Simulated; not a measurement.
# H_S (−1) in a 54-atom cell of CdS (F-43m)

How does the lattice of CdS (F-43m) respond to H_S at charge −1, and which states lie at the filling edge? The model is a cell of 54 host atoms with 1 S taken out and 1 H put in.

Program: an electronic-structure code. Level of theory: plane-wave PAW DFT, r2SCAN and PBEsol; relaxation and single points of a defect supercell at fixed charge in a uniform background. Results are calculated unless marked as measured.

Most raw output is cut from this account.

## (1) The structure

The cell holds 54 atoms: 27 Cd, 26 S and 1 H. Its edges and angles: a = 12.471 Å, b = 12.471 Å, c = 12.471 Å, α = 60.0°, β = 60.0°, γ = 60.0°. It derives from CdS (space group F-43m). Nearest the centre at fractional (0.250, 0.583, 0.583): H10 at 0.00 Å, Cd35 at 2.55 Å, Cd29 at 2.55 Å, Cd17 at 2.55 Å, Cd33 at 2.55 Å, S12 at 4.16 Å, S16 at 4.16 Å, S26 at 4.16 Å. The cell carries charge −1.

Structure file:

```xyz
54
Lattice="0.0000 8.8180 8.8180 8.8180 0.0000 8.8180 8.8180 8.8180 0.0000" Properties=species:S:1:pos:R:3 pbc="T T T"
Cd    0.0000    0.0000    0.0000
S     4.4090    4.4090    4.4090
Cd    2.9393    2.9393    0.0000
S     7.3484    7.3484    4.4090
Cd    5.8787    5.8787    0.0000
S    10.2877   10.2877    4.4090
Cd    2.9393    0.0000    2.9393
S     7.3484    4.4090    7.3484
Cd    5.8787    2.9393    2.9393
H    10.2877    7.3484    7.3484
Cd    8.8180    5.8787    2.9393
S    13.2270   10.2877    7.3484
Cd    5.8787    0.0000    5.8787
S    10.2877    4.4090   10.2877
Cd    8.8180    2.9393    5.8787
S    13.2270    7.3484   10.2877
Cd   11.7574    5.8787    5.8787
S    16.1664   10.2877   10.2877
Cd    0.0000    2.9393    2.9393
S     4.4090    7.3484    7.3484
Cd    2.9393    5.8787    2.9393
S     7.3484   10.2877    7.3484
Cd    5.8787    8.8180    2.9393
S    10.2877   13.2270    7.3484
Cd    2.9393    2.9393    5.8787
S     7.3484    7.3484   10.2877
Cd    5.8787    5.8787    5.8787
S    10.2877   10.2877   10.2877
Cd    8.8180    8.8180    5.8787
S    13.2270   13.2270   10.2877
Cd    5.8787    2.9393    8.8180
S    10.2877    7.3484   13.2270
Cd    8.8180    5.8787    8.8180
S    13.2270   10.2877   13.2270
Cd   11.7574    8.8180    8.8180
S    16.1664   13.2270   13.2270
Cd    0.0000    5.8787    5.8787
S     4.4090   10.2877   10.2877
Cd    2.9393    8.8180    5.8787
S     7.3484   13.2270   10.2877
Cd    5.8787   11.7574    5.8787
S    10.2877   16.1664   10.2877
Cd    2.9393    5.8787    8.8180
S     7.3484   10.2877   13.2270
Cd    5.8787    8.8180    8.8180
S    10.2877   13.2270   13.2270
Cd    8.8180   11.7574    8.8180
S    13.2270   16.1664   13.2270
Cd    5.8787    5.8787   11.7574
S    10.2877   10.2877   16.1664
Cd    8.8180    8.8180   11.7574
S    13.2270   13.2270   16.1664
Cd   11.7574   11.7574   11.7574
S    16.1664   16.1664   16.1664
```

Known beforehand: the electronic dielectric constant, 6.49, and the static one, 10.34, computed on the host (DFPT, PBEsol, on the r2SCAN cell), and a cell off the functional's own equilibrium shifts the ionic part.

The cell's shortest repeat is 12.5 Å.

The total moment is held at 2 μB.

## (2) Relaxing the atoms, r2SCAN

Random displacements of about 0.05 Å break the site symmetry at the start, so that the relaxation can reach a distorted minimum if there is one. Forces are taken at one point at (¼, ¼, ¼). The cell holds 1 electron more than the neutral one, with a uniform background that keeps it neutral on the whole. The moment is locked at 2 μB to get this spin state; other moments, where tried, are runs of their own.

qm1_M2.relax/input.yaml reads:

```yaml
crystal:
  lattice:
    - [0.0, 2.93934323, 2.93934323]
    - [2.93934323, 0.0, 2.93934323]
    - [2.93934323, 2.93934323, 0.0]
  atoms:
    - { symbol: Cd, position: [0.0, 0.0, 0.0] }
    - { symbol: S, position: [0.75, 0.75, 0.75] }
  supercell: [3, 3, 3]
  defects: [{ substitution: { at: 9, symbol: H } }]
total_charge: -1
basis:
  ecutwfc: 500
  xc_grid: 2
hamiltonian:
  xc: r2scan
  pseudopotentials: { kind: paw, paw: { folder: soft_1 } }
kpoints:
  mp_grid: { grid: [1, 1, 1], shift: [0.25, 0.25, 0.25] }
magnetization:
  spin_polarized: true
  initial_magnetization: 2
  spin_locking: { lock_magnetization: hard }
scf:
  occupations: { method: fixed }
  max_iter: 100
output:
  forces: true
  charged_corrections: { epsilon: 6.49, static_epsilon: 10.34 }
relax:
  f_tol: 0.02
  max_steps: 80
  random_displacement: { amplitude: 0.05, seed: 2816 }
checkpoint:
  write: "../qm1_M2.relax.run"
  compress: false
  write_wavefunctions: true
  write_every: 100000
```

On the command line:

```sh
$ dft run input.yaml --threads 32 --pin off --max-ram 56524MiB --backend cuda --events-out ev --progress --plain --runs-dir out --max-vram 78GiB
```

Wall time 19 s (1 × NVIDIA GB200 with 32 threads of Arm Neoverse V2, shared host); peak memory 3.3 GiB.

Step by step:

| step | energy less that of the first step (eV) | largest force component (eV/Å) |
| --- | --- | --- |
| 1 | 0.0000 | 0.6468 |
| 2 | -0.6766 | 0.2826 |
| 3 | -0.8844 | 0.5248 |
| 4 | -1.0070 | 0.3342 |
| 5 | -1.1065 | 0.2333 |
| 6 | -1.1973 | 0.1917 |
| 7 | -1.2663 | 0.0891 |
| 8 | -1.2863 | 0.0555 |
| 9 | -1.2570 | 0.2259 |
| 10 | -1.2882 | 0.0585 |
| 11 | -1.2890 | 0.0506 |
| 12 | -1.2937 | 0.0143 |
| 13 | -1.2937 | 0.0143 |

Relaxation step 9 was tried and not accepted.

The atoms that moved most (Å, from the sites as typed, ahead of the random displacement, the mean shift of all atoms taken out):

| atom | dx | dy | dz | length |
| --- | --- | --- | --- | --- |
| H10 | 0.004 | 1.050 | -0.001 | 1.050 |
| Cd17 | -0.294 | -0.136 | 0.288 | 0.433 |
| Cd33 | 0.286 | -0.140 | -0.291 | 0.431 |
| S26 | 0.146 | -0.183 | -0.151 | 0.279 |
| S48 | -0.150 | -0.182 | 0.146 | 0.277 |
| Cd29 | 0.167 | 0.112 | 0.166 | 0.261 |
| Cd35 | -0.160 | 0.116 | -0.160 | 0.255 |
| S4 | 0.123 | 0.124 | 0.122 | 0.213 |

The largest force component ends at 0.0143 eV/Å, within the tolerance of 0.02 eV/Å. The energy fell by 1.29 eV, counted from the randomly displaced start.

Neighbours of H10 at the end:

| atom | distance (Å) |
| --- | --- |
| Cd29 | 1.920 |
| Cd35 | 1.926 |
| Cd17 | 3.134 |
| Cd33 | 3.143 |
| S12 | 3.530 |
| S6 | 3.531 |
| S22 | 3.532 |
| S28 | 3.532 |

## (3) Single point

Defect states can disperse in a cell of this size, so the energy is taken again at a 2×2×2 shifted mesh, on the relaxed structure. This run also reports how far each state near the gap is spread, and the spin density at the nuclei.

The sampling is now a 2×2×2 shifted mesh.

qm1_M2.point/input.yaml reads:

```yaml
crystal:
  checkpoint: "../qm1_M2.relax.run"
  host: checkpoint
total_charge: -1
basis:
  ecutwfc: 500
  xc_grid: 2
hamiltonian:
  xc: r2scan
  pseudopotentials: { kind: paw, paw: { folder: soft_1 } }
kpoints:
  mp_grid: { grid: [2, 2, 2], shift: [0.5, 0.5, 0.5] }
magnetization:
  spin_polarized: true
  initial_magnetization: 2
  spin_locking: { lock_magnetization: hard }
scf:
  occupations: { method: fermi_dirac, width: 0.01 }
  max_iter: 100
output:
  forces: true
  eigenvalues: true
  charged_corrections:
    epsilon: 6.49
    static_epsilon: 10.34
    defect_position: [0.25, 0.583333, 0.583333]
  eigenstates: { localisation: true }
  populations: true
  efg: {}
checkpoint:
  read: "../qm1_M2.relax.run"
  write: "../qm1_M2.point.run"
  compress: false
  write_wavefunctions: false
  write_every: 100000
```

The job ended after 13 s (1 × NVIDIA GB200 with 32 threads; peak memory 3.8 GiB; 2.5 min of CPU time).

Under r2SCAN at a 2×2×2 shifted mesh the largest force component on this structure is 0.14 eV/Å, so it isn't at rest in these settings.

From eigenstates.tsv, first k-point; energies on the run's zero. The participation number counts the atoms that a state is spread over, of 54; bands count from 0.

| spin | band | energy (eV) | occupation | participation | largest share on | share |
| --- | --- | --- | --- | --- | --- | --- |
| down | 342 | 5.647 | 1.00 | 30.7 | S48 | 0.06 |
| down | 343 | 5.707 | 1.00 | 38.5 | S30 | 0.05 |
| down | 344 | 5.778 | 1.00 | 32.6 | S14 | 0.06 |
| down | 345 | 5.781 | 1.00 | 33.1 | S48 | 0.06 |
| down | 346 | 6.072 | 1.00 | 34.1 | S50 | 0.04 |
| down | 347 | 6.080 | 1.00 | 34.9 | S24 | 0.04 |
| down | 348 | 7.949 | 0.00 | 21.8 | Cd17 | 0.12 |
| down | 349 | 8.568 | 0.00 | 25.0 | Cd17 | 0.11 |
| down | 350 | 9.170 | 0.00 | 23.3 | Cd35 | 0.11 |
| down | 351 | 9.579 | 0.00 | 41.1 | Cd1 | 0.04 |
| down | 352 | 9.602 | 0.00 | 24.4 | Cd33 | 0.11 |
| up | 344 | 5.753 | 1.00 | 33.3 | S14 | 0.05 |
| up | 345 | 5.754 | 1.00 | 32.6 | S48 | 0.06 |
| up | 346 | 6.048 | 1.00 | 33.7 | S24 | 0.05 |
| up | 347 | 6.052 | 1.00 | 33.8 | S42 | 0.04 |
| up | 348 | 7.312 | 1.00 | 9.6 | Cd17 | 0.20 |
| up | 349 | 8.314 | 1.00 | 51.2 | Cd17 | 0.03 |
| up | 350 | 9.070 | 0.00 | 21.5 | Cd35 | 0.12 |
| up | 351 | 9.387 | 0.00 | 13.5 | Cd17 | 0.17 |
| up | 352 | 9.534 | 0.00 | 41.2 | Cd1 | 0.04 |
| up | 353 | 9.659 | 0.00 | 37.7 | Cd49 | 0.08 |
| up | 354 | 9.776 | 0.00 | 39.4 | Cd49 | 0.06 |

Under r2SCAN at the first k-point of a 2×2×2 shifted mesh, the highest filled state is spin up, spread over 51 of 54 atoms, and the lowest empty one, 0.36 eV below it, is spin down, spread over 22 of 54 atoms.

The largest moments in the atoms' spheres: Cd17 0.08, Cd33 0.08, S46 0.05, S8 0.05, S14 0.05, S52 0.05 μB.

Contact couplings A = (2/3) μ0 ge μB gN μN ρs / (2S h), for each element's most abundant magnetic isotope:

| atom | isotope | distance from the centre (Å) | contact spin density (e/Å³) | A (MHz) |
| --- | --- | --- | --- | --- |
| Cd17 | 111Cd | 2.32 | 20.9 | -1472.0 |
| Cd33 | 111Cd | 2.32 | 20.7 | -1462.8 |
| Cd29 | 111Cd | 2.43 | 5.93 | -418.4 |
| Cd35 | 111Cd | 2.44 | 5.89 | -415.7 |
| Cd49 | 111Cd | 6.39 | 4.55 | -321.2 |
| Cd23 | 111Cd | 6.40 | 3.59 | -253.2 |
| Cd41 | 111Cd | 6.40 | 2.39 | -168.6 |
| Cd19 | 111Cd | 6.40 | 2.38 | -167.7 |
| Cd53 | 111Cd | 6.41 | 1.91 | -134.6 |
| Cd31 | 111Cd | 6.40 | 1.90 | -133.8 |

## (4) Single point on the relaxed structure, PBEsol

PBEsol on the same structure is run to see how far the result rests on the functional, though not on the errors that semilocal functionals share.

qm1_M2.pbesol/input.yaml reads:

```yaml
crystal:
  checkpoint: "../qm1_M2.relax.run"
  host: checkpoint
total_charge: -1
basis:
  ecutwfc: 420
  xc_grid: 2
hamiltonian:
  xc: pbesol
  pseudopotentials: { kind: paw, paw: { folder: soft_1 }, xc_functional: pbe }
kpoints:
  mp_grid: { grid: [2, 2, 2], shift: [0.5, 0.5, 0.5] }
magnetization:
  spin_polarized: true
  initial_magnetization: 2
  spin_locking: { lock_magnetization: hard }
scf:
  occupations: { method: fermi_dirac, width: 0.01 }
  max_iter: 100
output:
  forces: true
  eigenvalues: true
  charged_corrections:
    epsilon: 6.49
    static_epsilon: 10.34
    defect_position: [0.25, 0.583333, 0.583333]
checkpoint:
  write: "../qm1_M2.pbesol.run"
  compress: false
  write_wavefunctions: false
  write_every: 100000
```

Elapsed: 4.1 s, on 1 × NVIDIA GB200 with 32 threads; peak memory 1.7 GiB; 19 s of CPU time.

Under PBEsol at a 2×2×2 shifted mesh the largest force component on this structure is 0.13 eV/Å, so it isn't at rest in these settings.

The largest moments in the atoms' spheres: Cd17 0.08, Cd33 0.08, S46 0.05, S8 0.05, S52 0.05, S14 0.05 μB.

From the caveats of place-levels on the r2SCAN run of this state at a 2×2×2 shifted mesh, each cut to its opening words:

- charge −1 (2 μB): how wide its charge is, is not read beside other atoms or cores, and a band state would take no correction
- charge −1 (2 μB): a band-filling correction moves a carrier to the host's band edge, which changes its energy by -0.986 eV
- charge −1 (2 μB): the host's ions (past the first shell or, of a walk that freed a part, those that it held) aren't shown at rest: they stand up to 0.271 Å off their sites, 1.45 [...]
- charge −1 (2 μB): its moments are held at its close (magnetization.spin_locking), by a field of 0.425 eV a Bohr magneton, and its energy and levels are of the state that this [...]
- charge −1 (2 μB): flagged: stability check not made

## (5) Outcome

```yaml
charge: −1
total_moment: 2.00 μB, locked in the input
energy_gained_in_the_first_finished_relaxation_of_this_state_as_set_up: 1.29 eV, from the randomly displaced start
largest_displacement_from_the_ideal_sites_r2scan: 1.05 Å
neighbours_of_h10_r2scan: Cd 1.92, Cd 1.93, Cd 3.13, Cd 3.14, S 3.53, S 3.53, S 3.53, S 3.53 Å
move_of_h10_off_its_site: 1.05 Å
highest_filled_state_at_the_first_k_point: spin up, spread over 51 of 54 atoms
lowest_empty_state_at_the_first_k_point: 0.36 eV below it, spin down, spread over 22 of 54 atoms
```

What this shows: At charge −1 the cell relaxes by 1.29 eV from its start (a figure that depends in part on that start) in its first finished relaxation; after the last one (r2SCAN) atoms stand up to 1.05 Å from the ideal sites; at the first k-point the highest filled state is spread over 51 of 54 atoms and the lowest empty one lies 0.36 eV below it. place-levels (r2SCAN) holds charge −1 at 2 μB (lowest) and 0 μB (0.06 eV over the lowest), and puts (0/−1) at 2.07 eV (with band filling) above the valence top, with a gap of 1.54 eV. The energy fell by 1.294 eV from the randomly displaced start; against the sites as typed, H10 ends farthest off, by 1.05 Å, once the mean shift is taken out. H10 ends 1.05 Å from where it was put, so the defect's name tells the start alone. Under r2SCAN at a 2×2×2 shifted mesh the largest force component on this structure is 0.14 eV/Å, so it isn't at rest in these settings. Against a neutral run at the same places, place-levels reads the difference in charge as wide (2.76 Å where it is widest against the cell, wide from 1.76 Å); the carrier so read can be that of either run. Under r2SCAN at a 2×2×2 shifted mesh, the place-levels run that reads this state adds a band-filling term of -0.99 eV, which it does where it finds carriers beyond a band edge of the host. Under r2SCAN the spin or a carrier reads as spread out; as far as it is, those hyperfine couplings shrink as the cell grows and aren't those of a centre alone. What this leaves open: r2SCAN makes the gap too small and tends to spread out bound carriers; spin–orbit coupling, which can matter with heavy atoms, is left out; force components of up to 0.14 eV/Å remain in a run at the final settings.

[Logs are printed without paths, hosts, clocks, repeated set-up lines and the standing remarks that a program may print on its own settings, such as how far it seeks lower states.]

[Hosts, paths, dates, database ids (printed as entryN), source tags and the programs' standing remarks are cut or masked in the printed files.]

[A defect's name tells the site on which it was built; relaxed atoms can leave that site.]

[For some hosts the program warned that the k-mesh of the response run may be too coarse for force constants and the static dielectric constant; such warnings are not shown here.]
